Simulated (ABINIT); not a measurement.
# GaN (P6_3mc): G0W0 with and without spin-orbit coupling, part 2 of 2

Aim: spinor G0W0 for GaN (P6_3mc) beside the scalar-relativistic result.

ABINIT 10.8.3; PBE and many-body steps on it, plane waves. Known limits of the many-body steps: not at the basis limit; screening head approximate; no spin-orbit coupling in some runs; coarse k mesh.

So far. Step 4 (Scalar-relativistic): The gap on the mesh goes from 1.99 eV to 2.59 eV, a correction of +0.60 eV. Step 5 (Empty states on the mesh, 3×3×2 mesh, 144 bands): On this mesh the gap is 1.992 eV.

The database entry behind the starting cell differs from later determinations by our own check (about 0.3 % short, ideal inner coordinate), so it need not match the best structure at ambient conditions.

## (7) With spin-orbit coupling

This step: G0W0 on PBE with spin-orbit coupling, plane waves, norm-conserving pseudopotentials.

run.abi reads:

```
acell 3*1.0 Angstrom
rprim 
  3.179999999980 0.000000000005 0.000000000000
  -1.589999999994 2.753960784015 0.000000000000
  0.000000000000 0.000000000000 5.166000000000
ntypat 2
znucl 31 7
natom 4
typat 1 1 2 2
xred 
  0.333333333333 0.666666666667 0.000000000000
  0.666666666667 0.333333333333 0.500000000000
  0.333333333333 0.666666666667 0.375000000000
  0.666666666667 0.333333333333 0.875000000000
pp_dirpath "pseudos"
pseudos "Ga.upf, N.upf"
ecut 45
nspinor 2
ngkpt 3 3 2
nshiftk 1
shiftk 0 0 0
kptopt 1
chksymbreak 0
istwfk *1
occopt 1
irdwfk 1
optdriver 4
nband 132
gwcalctyp 0
ecutsigx 45
symsigma 0
nkptgw 1
kptgw 
  0.0000000000 0.0000000000 0.0000000000
bdgw 
  49 56
ecuteps 4.4
irdscr 1
ppmodel 1
indata_prefix "in"
outdata_prefix "out"
tmpdata_prefix "tmp"
```

The run is started by

```console
$ OMP_NUM_THREADS=1 mpirun -n 4 abinit run.abi > log
```

Numbers of over 12 decimals in the logs are rounded to 6 here.

The log of the run:

```text
.Version 10.8.3 of ABINIT. v10.8.2 released Aug 2026.

 Symmetries : space group P6_3 m c (#186); Bravais hP (primitive hexag.)
[... echo of the input left out ...]
== DATASET  1 ==================================================================
-   mpi_nproc: 4, omp_nthreads: 1 (-1 if OMP is not activated)

--- !DatasetInfo
iteration_state: {dtset: 1, }
dimensions: {natom: 4, nkpt: 6, mband: 132, nsppol: 1, nspinor: 2, nspden: 1, mpw: 4419, }
cutoff_energies: {ecut:  45.0, pawecutdg:  -1.0, }
electrons: {nelect:   5.20000000E+01, charge:   0.00000000E+00, occopt:   1.00000000E+00, tsmear:   1.00000000E-02, }

 SIGMA: Calculation of the GW corrections

 Based on a program developped by R.W. Godby, V. Olevano, G. Onida, and L. Reining.
 Incorporated in ABINIT by V. Olevano, G.-M. Rignanese, and M. Torrent.
.Using double precision arithmetic ; gwpc =  8

[... cell and pseudopotentials left out ...]
--------------------------------------------------------------------------------

 ==== K-mesh for the wavefunctions ====
 Number of points in the irreducible wedge :     6
[... list of points left out ...]
 Together with 12 symmetry operations and time-reversal symmetry
 yields    18 points in the full Brillouin Zone.

 ==== Q-mesh for screening function ====
 Number of points in the irreducible wedge :     6
[... list of points left out ...]
 Together with 12 symmetry operations and time-reversal symmetry
 yields    18 points in the full Brillouin Zone.

 vcoul_init : cutoff-mode = AUXILIARY_FUNCTION
 q-points for optical limit:   1
     1)      0.000010    0.000020    0.000030
 setmesh: FFT mesh size selected  =    32x   32x   60
          total number of points  =        61440

 Number of electrons calculated from density =   52.0000; Expected =   52.0000
[...]
number of symmetry operations                      12
 number of k-points in BZ                           18
 number of q-points in BZ                           18
 number of frequencies for dSigma/dE                 9
 frequency step for dSigma/dE [eV]                0.25
 number of omega for Sigma on real axis              0
 max omega for Sigma on real axis  [eV]           0.00
 zcut for avoiding poles [eV]                     0.10

 EPSILON^-1 parameters (SCR file):
 dimension of the eps^-1 matrix on file            135
 dimension of the eps^-1 matrix used               135
 number of plane-waves for wavefunctions          4367
 number of bands                                   132
 number of q-points in IBZ                           6
 number of frequencies                               2
 number of real frequencies                          1
 number of imag frequencies                          1

 matrix elements of self-energy operator (all in [eV])

 Perturbative Calculation

--- !SelfEnergy_ee
iteration_state: {dtset: 1, }
kpoint     : [   0.000,    0.000,    0.000, ]
spin       : 1
KS_gap     :    1.992
QP_gap     :    2.586
Delta_QP_KS:    0.595
data: !SigmaeeData |
     Band     E0 <VxcDFT>   SigX SigC(E0)      Z dSigC/dE  Sig(E)    E-E0       E
       49   7.034 -19.188 -22.713   3.901   0.800  -0.250 -18.887   0.300   7.335
       50   7.034 -19.188 -22.713   3.901   0.800  -0.250 -18.887   0.300   7.335
       51   7.040 -19.150 -22.663   3.893   0.800  -0.250 -18.846   0.304   7.344
[...]
55  11.366 -13.972  -8.636  -4.034   0.834  -0.199 -12.886   1.086  12.452
       56  11.366 -13.972  -8.636  -4.034   0.834  -0.199 -12.886   1.086  12.452

== END DATASET(S) ==============================================================
================================================================================

 -outvars: echo values of variables after computation  --------
           etotal      0.0000000000E+00
            nband         132
             nkpt           6
          spgroup         186
 [... the other variables as echoed above ...]

 Calculation completed.
```

It took 21 s on 4 MPI ranks of Arm Neoverse V1, shared host; peak memory 1.3 GiB; 85 s of CPU time.

This step gave:

- G0W0 gap on the points computed: 2.586 eV
- starting gap on the mesh: 1.992 eV
- k of the valence top: 0, 0, 0
- k of the conduction bottom: 0, 0, 0
- Z at the valence top: 0.8
- Z at the conduction bottom: 0.825
- least direct G0W0 gap on the computed points: 2.586 eV

Against G0W0 in ABINIT (3×3×2 mesh, 66 bands, screening to 119.7 eV, Godby-Needs plasmon pole), the gap moves by −0.007 eV.

## (8) Side by side

Times are wall times on 4 MPI ranks of Arm Neoverse V1, shared host, good to a factor of about two. A run's time includes the screening step that it read.

```
                     run   mesh  bands  screening cutoff (eV)  DFT gap (eV)  gap on the mesh (eV)  direct (eV)  ε∞ used  time
     scalar-relativistic  3×3×2     66                  119.7         1.995                 2.593        2.593    15.30  12 s
with spin-orbit coupling  3×3×2    132                  119.7         1.992                 2.586        2.586    15.30  84 s
```

## (9) What came out

```json
{
  "scalar-relativistic": "2.593 eV",
  "with spin-orbit coupling": "2.586 eV",
  "known limits": "not at the basis limit; screening head approximate; no spin-orbit coupling in some runs; coarse k mesh"
}
```

What this shows: With spin-orbit coupling: −0.007 eV against scalar-relativistic. Bands and cutoff are finite, so the gap is not at the basis limit. The miss can reach some tenths of an eV and take either sign; the mesh is an error of its own. In the G0W0 runs levels were corrected at 1 k point alone, so a gap called «on the mesh» is the least over those, and an edge elsewhere would be missed. The 3×3×2 mesh is coarse for this cell, which bears on the long-range parts of exchange and screening. The long-wavelength limit of the screening leaves out the non-local commutator, which shifts ε∞.

[Paths, hosts, dates, memory and timing lines, banners, echoed tables and standing remarks are left out of the program output.]

[Logs are printed without paths, hosts, clocks, repeated set-up lines and the standing remarks that a program may print on its own settings, such as how far it seeks lower states.]

[Runs of the session that timed out or met a known fault of the program may be left out.]

[Hosts, paths, dates, database ids (printed as entryN), source tags and the programs' standing remarks are cut or masked in the printed files.]

[G0W0 gaps are taken among the corrected bands and points alone; a level outside them can change the order at an edge.]

[Where the unnamed code stands beside ABINIT at settings called matched, ABINIT's density can come from a denser mesh and the files from another edition; pairs whose starting gaps differed by over 0.03 eV were left out, so agreement reads better than it is.]
